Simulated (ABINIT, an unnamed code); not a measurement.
# A GW chain in ABINIT: Mg2Si (Fm-3m), part 2 of 3

How does a plane-wave GW calculation on Mg2Si (Fm-3m) run from the first input to the gap?

ABINIT 10.8.3; PBE and many-body steps on it, plane waves. Known limits of the many-body steps: not at the basis limit; mesh may overstate the screening; coarse k mesh.

So far. Step 2 (Ground state): The gap is indirect, with the least direct gap 1.66 eV higher.

## 3. Bands along the symmetry lines

Level of this step: DFT, PBE, plane waves, norm-conserving pseudopotentials (ABINIT).

The cheap functional maps the bands first; the places of the edges decide which points the dearer methods must see.

run.abi reads:

```
acell 3*1.0 Angstrom
rprim 
  -0.000000000000 3.175000000000 3.175000000000
  3.175000000000 -0.000000000000 3.175000000000
  3.175000000000 3.175000000000 -0.000000000000
ntypat 2
znucl 12 14
natom 3
typat 1 1 2
xred 
  0.250000000000 0.250000000000 0.250000000000
  0.750000000000 0.750000000000 0.750000000000
  0.000000000000 0.000000000000 0.000000000000
pp_dirpath "pseudos"
pseudos "Mg.upf, Si.upf"
ecut 38
iscf -2
irdden 1
kptopt 0
nkpt 50
kpt 
  0.00000000 0.00000000 0.00000000
  0.06250000 0.00000000 0.06250000
  0.12500000 0.00000000 0.12500000
  0.18750000 0.00000000 0.18750000
  0.25000000 0.00000000 0.25000000
  0.31250000 0.00000000 0.31250000
  0.37500000 0.00000000 0.37500000
  0.43750000 0.00000000 0.43750000
  0.50000000 0.00000000 0.50000000
  0.51562500 0.03125000 0.51562500
  0.53125000 0.06250000 0.53125000
  0.54687500 0.09375000 0.54687500
  0.56250000 0.12500000 0.56250000
  0.57812500 0.15625000 0.57812500
  0.59375000 0.18750000 0.59375000
  0.60937500 0.21875000 0.60937500
  0.62500000 0.25000000 0.62500000
  0.37500000 0.37500000 0.75000000
  0.32812500 0.32812500 0.65625000
  0.28125000 0.28125000 0.56250000
  0.23437500 0.23437500 0.46875000
  0.18750000 0.18750000 0.37500000
  0.14062500 0.14062500 0.28125000
  0.09375000 0.09375000 0.18750000
  0.04687500 0.04687500 0.09375000
  0.00000000 0.00000000 0.00000000
  0.06250000 0.06250000 0.06250000
  0.12500000 0.12500000 0.12500000
  0.18750000 0.18750000 0.18750000
  0.25000000 0.25000000 0.25000000
  0.31250000 0.31250000 0.31250000
  0.37500000 0.37500000 0.37500000
  0.43750000 0.43750000 0.43750000
  0.50000000 0.50000000 0.50000000
  0.50000000 0.46875000 0.53125000
  0.50000000 0.43750000 0.56250000
  0.50000000 0.40625000 0.59375000
  0.50000000 0.37500000 0.62500000
  0.50000000 0.34375000 0.65625000
  0.50000000 0.31250000 0.68750000
  0.50000000 0.28125000 0.71875000
  0.50000000 0.25000000 0.75000000
  0.50000000 0.21875000 0.71875000
  0.50000000 0.18750000 0.68750000
  0.50000000 0.15625000 0.65625000
  0.50000000 0.12500000 0.62500000
  0.50000000 0.09375000 0.59375000
  0.50000000 0.06250000 0.56250000
  0.50000000 0.03125000 0.53125000
  0.50000000 0.00000000 0.50000000
istwfk *1
nband 19
nbdbuf 2
tolwfr 1e-08
nstep 40
prtwf 0
prtvol 0
indata_prefix "in"
outdata_prefix "out"
tmpdata_prefix "tmp"
```

On the command line:

```sh
$ OMP_NUM_THREADS=1 mpirun -n 4 abinit run.abi > log
```

Numbers of over 12 decimals in the logs are rounded to 6 here.

Output:

```text
.Version 10.8.3 of ABINIT. v10.8.2 released Aug 2026.

 Symmetries : space group Fm -3 m (#225); Bravais cF (face-center cubic)
[... echo of the input left out ...]
== DATASET  1 ==================================================================
-   mpi_nproc: 4, omp_nthreads: 1 (-1 if OMP is not activated)

--- !DatasetInfo
iteration_state: {dtset: 1, }
dimensions: {natom: 3, nkpt: 50, mband: 19, nsppol: 1, nspinor: 1, nspden: 1, mpw: 4909, }
cutoff_energies: {ecut:  38.0, pawecutdg:  -1.0, }
electrons: {nelect:   2.40000000E+01, charge:   0.00000000E+00, occopt:   1.00000000E+00, tsmear:   1.00000000E-02, }

 Real(R)+Recip(G) space primitive vectors, cartesian coordinates (Bohr,Bohr^-1):
 R(1)=  0.0000000  5.9998804  5.9998804  G(1)= -0.0833350  0.0833350  0.0833350
 R(2)=  5.9998804  0.0000000  5.9998804  G(2)=  0.0833350 -0.0833350  0.0833350
 R(3)=  5.9998804  5.9998804  0.0000000  G(3)=  0.0833350  0.0833350 -0.0833350
 Unit cell volume ucvol=  4.3197418E+02 bohr^3
 Angles (23,13,12)=  6.00000000E+01  6.00000000E+01  6.00000000E+01 degrees

 getcut: wavevector=  0.0000  0.0000  0.0000  ngfft=  48  48  48
         ecut(hartree)=     38.000   => boxcut(ratio)=   2.03858

--- Pseudopotential description ------------------------------------------------
- Mg Generated using ONCVPSP code by D. R. Hamann
- 12.00000  10.00000  171031                  znucl, zion, pspdat
12 -101130 1 -1 1510                          pspcod,pspxc,lmax,lloc,mmax
     nproj     2     2     0
  pspatm : epsatm=    9.22893308
         --- l  ekb(1:nproj) -->
             0    2.250005   -0.808630
             1   -6.469357   -2.503313
 pspatm: atomic psp has been read  and splines computed

- Si Generated using ONCVPSP code by D. R. Hamann
- 14.00000   4.00000  171031                  znucl, zion, pspdat
12 -101130 2 -1 1510                          pspcod,pspxc,lmax,lloc,mmax
     nproj     2     2     2
  pspatm : epsatm=    9.34321561
         --- l  ekb(1:nproj) -->
             0    5.168965    0.829883
[...]
pspatm: atomic psp has been read  and splines computed

--------------------------------------------------------------------------------

================================================================================
 prteigrs : about to open file out_EIG
 Non-SCF case, kpt    1 (  0.00000  0.00000  0.00000), residuals and eigenvalues=
  2.82E-09  4.71E-09  7.72E-10  2.64E-09  5.81E-09  1.37E-09  3.16E-09  6.85E-09
  2.23E-09  1.63E-09  6.77E-09  5.27E-09  7.30E-09  1.52E-09  2.74E-09  3.07E-09
[...]
-2.6410E+00 -2.6409E+00 -1.4200E+00 -1.4200E+00 -1.4200E+00 -1.4195E+00
 -1.4195E+00 -1.4195E+00 -1.8403E-01  1.5113E-01  1.5113E-01  1.5113E-01
  2.1953E-01  2.4535E-01  2.4535E-01  2.4535E-01  3.5959E-01  3.5959E-01
  3.8915E-01
 Non-SCF case, kpt    2 (  0.06250  0.00000  0.06250), residuals and eigenvalues=
  2.61E-09  4.21E-09  2.08E-09  3.65E-09  3.04E-09  4.01E-09  5.77E-09  2.37E-09
[...]
3.9846E-01
 Non-SCF case, kpt    3 (  0.12500  0.00000  0.12500), residuals and eigenvalues=
[...]
4.2985E-01
[...]
Non-SCF case, kpt   49 (  0.50000  0.03125  0.53125), residuals and eigenvalues=
[...]
4.7995E-01
 Non-SCF case, kpt   50 (  0.50000  0.00000  0.50000), residuals and eigenvalues=
[...]
-1.4195E+00 -1.4194E+00 -1.1089E-01 -1.1992E-02  7.9562E-02  7.9562E-02
  1.5858E-01  1.6609E-01  4.4282E-01  4.4282E-01  4.6018E-01  4.6018E-01
  4.7538E-01

--- !ResultsGS
iteration_state: {dtset: 1, }
comment   : Summary of ground state results
lattice_vectors:
- [ -0.0000000,   5.9998804,   5.9998804, ]
- [  5.9998804,  -0.0000000,   5.9998804, ]
- [  5.9998804,   5.9998804,  -0.0000000, ]
lattice_lengths: [   8.48511,    8.48511,    8.48511, ]
lattice_angles: [ 60.000,  60.000,  60.000, ] # degrees, (23, 13, 12)
lattice_volume:   4.3197418E+02
convergence: {deltae:  0.000E+00, res2:  0.000E+00, residm:  9.983E-09, diffor:  0.000E+00, }
etotal    :  -1.23040071E+02
entropy   :   0.00000000E+00
fermie    :   1.51128634E-01
cartesian_stress_tensor: null
pressure_GPa: null
xred      :
- [  2.5000E-01,   2.5000E-01,   2.5000E-01, Mg]
- [  7.5000E-01,   7.5000E-01,   7.5000E-01, Mg]
- [  0.0000E+00,   0.0000E+00,   0.0000E+00, Si]
cartesian_forces: null
force_length_stats: {min: null, max: null, mean: null, }

 Integrated electronic density in atomic spheres:
 ------------------------------------------------
 Atom  Sphere_radius  Integrated_density
[...]
================================================================================

 ----iterations are completed or convergence reached----

 Mean square residual over all n,k,spin=   41.649E-10; max=  99.828E-10
 reduced coordinates (array xred) for    3 atoms
[...]
cartesian coordinates (angstrom) at end:
    1      1.587500     1.587500     1.587500
    2      4.762500     4.762500     4.762500
    3      0.000000     0.000000     0.000000
 length scales=  1.889726125908  1.889726125908  1.889726125908 bohr
              =  1.000000000000  1.000000000000  1.000000000000 angstroms
 prteigrs : about to open file out_EIG
 Eigenvalues (hartree) for nkpt=  50  k points:
 kpt#   1, nband= 19, wtk=  1.00000, kpt=  0.0000  0.0000  0.0000 (reduced coord)
[...]
kpt#   2, nband= 19, wtk=  1.00000, kpt=  0.0625  0.0000  0.0625 (reduced coord)
[...]
kpt#   3, nband= 19, wtk=  1.00000, kpt=  0.1250  0.0000  0.1250 (reduced coord)
[...]
kpt#  49, nband= 19, wtk=  1.00000, kpt=  0.5000  0.0313  0.5313 (reduced coord)
[...]
0.44354    0.46027    0.47995
 kpt#  50, nband= 19, wtk=  1.00000, kpt=  0.5000  0.0000  0.5000 (reduced coord)
  -2.64096   -2.64092   -1.42018   -1.42010   -1.42010   -1.41945   -1.41945   -1.41940
  -0.11089   -0.01199    0.07956    0.07956    0.15858    0.16609    0.44282    0.44282
   0.46018    0.46018    0.47538

== END DATASET(S) ==============================================================
================================================================================

 -outvars: echo values of variables after computation  --------
            nband          19
             nkpt          50
          spgroup         225
 [... the other variables as echoed above ...]

 Calculation completed.
```

This step gave:

```yaml
gap: 0.2027 eV
k_of_the_valence_top: 0, 0, 0
k_of_the_conduction_bottom: 0.5, 0, 0.5
least_direct_gap: 1.861 eV
```

The gap is 0.203 eV, as in the run before at this level.

Electronic bands along the path, in eV, zero at the top of the highest filled band:

| point | band 9 | band 10 | band 11 | band 12 | band 13 | band 14 | band 15 | band 16 |
| --- | --- | --- | --- | --- | --- | --- | --- | --- |
| Γ | -9.12 | 0.00 | 0.00 | 0.00 | 1.86 | 2.56 | 2.56 | 2.56 |
| halfway | -8.39 | -2.42 | -1.26 | -1.26 | 1.22 | 1.79 | 4.80 | 4.80 |
| X | -7.13 | -4.44 | -1.95 | -1.95 | 0.20 | 0.41 | 7.94 | 7.94 |
| halfway | -7.12 | -4.33 | -2.60 | -1.87 | 0.39 | 1.26 | 7.04 | 7.29 |
| U | -7.15 | -4.01 | -3.44 | -1.63 | 0.70 | 2.98 | 5.86 | 6.08 |
| jump to K | -7.15 | -4.01 | -3.44 | -1.63 | 0.70 | 2.98 | 5.86 | 6.08 |
| halfway | -8.32 | -2.90 | -1.97 | -0.39 | 2.37 | 3.38 | 3.46 | 3.79 |
| Γ | -9.12 | 0.00 | 0.00 | 0.00 | 1.86 | 2.56 | 2.56 | 2.56 |
| halfway | -8.58 | -2.79 | -0.43 | -0.43 | 1.65 | 3.02 | 3.02 | 4.82 |
| L | -7.69 | -4.76 | -0.70 | -0.70 | 1.25 | 2.55 | 2.55 | 5.01 |
| halfway | -7.43 | -4.38 | -2.49 | -1.47 | 2.16 | 2.40 | 4.51 | 5.07 |
| W | -7.08 | -3.60 | -3.60 | -2.66 | 2.67 | 3.57 | 3.57 | 3.90 |
| halfway | -7.11 | -4.23 | -2.66 | -2.37 | 1.17 | 1.50 | 5.87 | 6.01 |
| X | -7.13 | -4.44 | -1.95 | -1.95 | 0.20 | 0.41 | 7.94 | 7.94 |

The electronic bands as a text plot (rows in eV, shown from -8.0 to 3.9 only):

```
    3.7 |                     +++++++                +   ++
    3.2 |  ++             +     +++      ++++       +   ++ +
    2.7 |+++++           +       ++++++++++  +++++++   + ++++
    2.2 | +++                 +++  +++  +++         +++++   +
    1.7 |+   +++        +   ++        ++   ++++   +++        +
    1.2 |     ++++     +   +                   +++           ++
    0.7 |       +++++ +  ++                                   +++
    0.2 |*         ++++++            ****                       +
   -0.3 | ***                   ******  *****
   -0.8 |  ***              ****   **        ********
   -1.3 |     **           *     ****    **         ***
   -1.8 |    *  ***********     *          *         * *        *
   -2.3 |     **      *          **                   * **   ***
   -2.8 |              **     ***           *          *  ****
   -3.3 |       **       ** ****                        ** **
   -3.8 |         *       ****               **         *****
   -4.3 |          *******                     *      **     ****
   -4.8 |                                       ******
   -5.3 |
   -5.8 |
   -6.3 |
   -6.8 |
   -7.3 |          *********                          ***********
   -7.8 |         *         ****                ******
         Γ           X  U|K            Γ         L        W     X
```

## 4. Empty states on the mesh, 4×4×4 mesh, 193 bands

The sums over transitions need many empty states on a uniform mesh; this step solves for them.

run.abi reads:

```
acell 3*1.0 Angstrom
rprim 
  -0.000000000000 3.175000000000 3.175000000000
  3.175000000000 -0.000000000000 3.175000000000
  3.175000000000 3.175000000000 -0.000000000000
ntypat 2
znucl 12 14
natom 3
typat 1 1 2
xred 
  0.250000000000 0.250000000000 0.250000000000
  0.750000000000 0.750000000000 0.750000000000
  0.000000000000 0.000000000000 0.000000000000
pp_dirpath "pseudos"
pseudos "Mg.upf, Si.upf"
ecut 38
ngkpt 4 4 4
nshiftk 1
shiftk 0 0 0
kptopt 1
chksymbreak 0
irdden 1
istwfk *1
nband 193
prtvol 0
optdriver 6
gwr_task "HDIAGO"
paral_kgb 0
occopt 1
indata_prefix "in"
outdata_prefix "out"
tmpdata_prefix "tmp"
```

Output:

```text
[banner, memory and clock lines left out]
.Version 10.8.3 of ABINIT. v10.8.2 released Aug 2026.

 Symmetries : space group Fm -3 m (#225); Bravais cF (face-center cubic)
[... echo of the input left out ...]
== DATASET  1 ==================================================================
-   mpi_nproc: 4, omp_nthreads: 1 (-1 if OMP is not activated)

--- !DatasetInfo
iteration_state: {dtset: 1, }
dimensions: {natom: 3, nkpt: 8, mband: 193, nsppol: 1, nspinor: 1, nspden: 1, mpw: 4909, }
cutoff_energies: {ecut:  38.0, pawecutdg:  -1.0, }
electrons: {nelect:   2.40000000E+01, charge:   0.00000000E+00, occopt:   1.00000000E+00, tsmear:   1.00000000E-02, }

.Using double precision arithmetic; gwpc =  8

- Reading GS density from: in_DEN

--- Pseudopotential description ------------------------------------------------
- Mg Generated using ONCVPSP code by D. R. Hamann
- 12.00000  10.00000  171031                  znucl, zion, pspdat
12 -101130 1 -1 1510                          pspcod,pspxc,lmax,lloc,mmax
     nproj     2     2     0
  pspatm : epsatm=    9.22893308
         --- l  ekb(1:nproj) -->
             0    2.250005   -0.808630
             1   -6.469357   -2.503313
 pspatm: atomic psp has been read  and splines computed

- Si Generated using ONCVPSP code by D. R. Hamann
- 14.00000   4.00000  171031                  znucl, zion, pspdat
12 -101130 2 -1 1510                          pspcod,pspxc,lmax,lloc,mmax
     nproj     2     2     2
  pspatm : epsatm=    9.34321561
         --- l  ekb(1:nproj) -->
             0    5.168965    0.829883
             1    2.571282    0.578307
             2   -2.427311   -0.488097
 pspatm: atomic psp has been read  and splines computed

   6.67225963E+02                                ecore*ucvol(ha*bohr**3)

 Total charge density [el/Bohr^3]
)     Maximum=    3.3929E+00  at reduced coord.    0.7292    0.7708    0.7917
)     Minimum=    1.5886E-03  at reduced coord.    0.0000    0.0000    0.0000
   Integrated=    2.4000E+01

 === KS gaps after direct diagonalization ===
 Indirect band gap semiconductor
 Fundamental gap:     0.203 (eV)
   VBM:     4.112 (eV) at k: [ 0.0000E+00,  0.0000E+00,  0.0000E+00]
   CBM:     4.315 (eV) at k: [ 5.0000E-01,  5.0000E-01,  0.0000E+00]
 Direct gap:         1.861 (eV) at k: [ 0.0000E+00,  0.0000E+00,  0.0000E+00]

== END DATASET(S) ==============================================================

 -outvars: echo values of variables after computation  --------
           etotal      0.0000000000E+00
            nband         193
             nkpt           8
          spgroup         225
 [... the other variables as echoed above ...]

 Calculation completed.
```

Numbers from this step:

- gap: 0.2028 eV
- k of the valence top: 0, 0, 0
- k of the conduction bottom: 0.5, 0.5, 0
- least direct gap: 1.861 eV
- k points computed: 8
- lowest point of the top converged band, above the valence top: 101.1832 eV

On this mesh the gap is 0.203 eV.

## 5. Screening, 4×4×4 mesh, 185 bands, screening to 179.6 eV

The RPA dielectric matrix is built and inverted for each q.

This step: RPA screening on PBE, plane waves, norm-conserving pseudopotentials.

Edit run.abi of step 4 so:

```diff
@@ -21,10 +21,11 @@
 chksymbreak 0
-irdden 1
 istwfk *1
-nband 193
-prtvol 0
-optdriver 6
-gwr_task "HDIAGO"
-paral_kgb 0
 occopt 1
+irdwfk 1
+optdriver 3
+nband 185
+ecuteps 6.6
+inclvkb 2
+awtr 1
+symchi 1
 indata_prefix "in"
```

Output:

```text
.Version 10.8.3 of ABINIT. v10.8.2 released Aug 2026.

 Symmetries : space group Fm -3 m (#225); Bravais cF (face-center cubic)
[... echo of the input left out ...]
== DATASET  1 ==================================================================
-   mpi_nproc: 4, omp_nthreads: 1 (-1 if OMP is not activated)

--- !DatasetInfo
iteration_state: {dtset: 1, }
dimensions: {natom: 3, nkpt: 8, mband: 185, nsppol: 1, nspinor: 1, nspden: 1, mpw: 4909, }
cutoff_energies: {ecut:  38.0, pawecutdg:  -1.0, }
electrons: {nelect:   2.40000000E+01, charge:   0.00000000E+00, occopt:   1.00000000E+00, tsmear:   1.00000000E-02, }

 SCREENING: Calculation of the susceptibility and dielectric matrices

 Based on a program developped by R.W. Godby, V. Olevano, G. Onida, and L. Reining.
 Incorporated in ABINIT by V. Olevano, G.-M. Rignanese, and M. Torrent.
.Using double precision arithmetic ; gwpc =  8

[... cell and pseudopotentials left out ...]
--------------------------------------------------------------------------------

 ==== K-mesh for the wavefunctions ====
 Number of points in the irreducible wedge :     8
[... list of points left out ...]
 Together with 48 symmetry operations and time-reversal symmetry
 yields    64 points in the full Brillouin Zone.

 ==== Q-mesh for the screening function ====
 Number of points in the irreducible wedge :     8
[... list of points left out ...]
 Together with 48 symmetry operations and time-reversal symmetry
 yields    64 points in the full Brillouin Zone.

 setmesh: FFT mesh size selected  =    36x   36x   36
          total number of points  =        46656

 vcoul_init : cutoff-mode = AUXILIARY_FUNCTION
 q-points for optical limit:   1
     1)      0.000010    0.000020    0.000030

- screening: taking advantage of time-reversal symmetry
- Maximum band index for partially occupied states nbvw = 12
- Remaining bands to be divided among processors   nbcw = 173
- Number of bands treated by each node ~43

 Number of electrons calculated from density =   24.0000; Expected =   24.0000
 average of density, n =  0.055559
 r_s =    1.6257
 omega_plasma =   22.7370 [eV]

 calculating chi0 at frequencies [eV] :
  1    0.000000E+00    0.000000E+00
  2    0.000000E+00    2.273696E+01

--------------------------------------------------------------------------------
  q-point number  1        q = ( 0.000000, 0.000000, 0.000000) [r.l.u.]
--------------------------------------------------------------------------------
[... chi0 elements left out ...]
 For q-point:  0.000010 0.000020 0.000030
  dielectric constant =  27.7202
  dielectric constant without local fields =  31.6014

  Average fulfillment of the sum rule on Im[epsilon] for q-point    1 :     66.52  [%]
[... wings left out ...]
  q-point number  2        q = ( 0.250000, 0.000000, 0.000000) [r.l.u.]
--------------------------------------------------------------------------------
[... chi0 elements left out ...]
  Average fulfillment of the sum rule on Im[epsilon] for q-point    2 :     72.28  [%]

 [... 6 further q-points ...]
```

Numbers from this step:

| Item | Value |
| --- | --- |
| ε∞ with local fields, on this mesh, along the program's q direction | 27.72 |
| the same without local fields | 31.60 |
| plasma frequency | 22.74 eV |
| plane waves in the screening matrix | 339 |

Local fields lower ε∞ by 12 %.

(Continued in part 3 of 3.)

[Paths, hosts, dates, memory and timing lines, banners, echoed tables and standing remarks are left out of the program output.]

[Logs are printed without paths, hosts, clocks, repeated set-up lines and the standing remarks that a program may print on its own settings, such as how far it seeks lower states.]

[Runs of the session that timed out or met a known fault of the program may be left out.]

[Hosts, paths, dates, database ids (printed as entryN), source tags and the programs' standing remarks are cut or masked in the printed files.]

[G0W0 gaps are taken among the corrected bands and points alone; a level outside them can change the order at an edge.]

[Where the unnamed code stands beside ABINIT at settings called matched, ABINIT's density can come from a denser mesh and the files from another edition; pairs whose starting gaps differed by over 0.03 eV were left out, so agreement reads better than it is.]
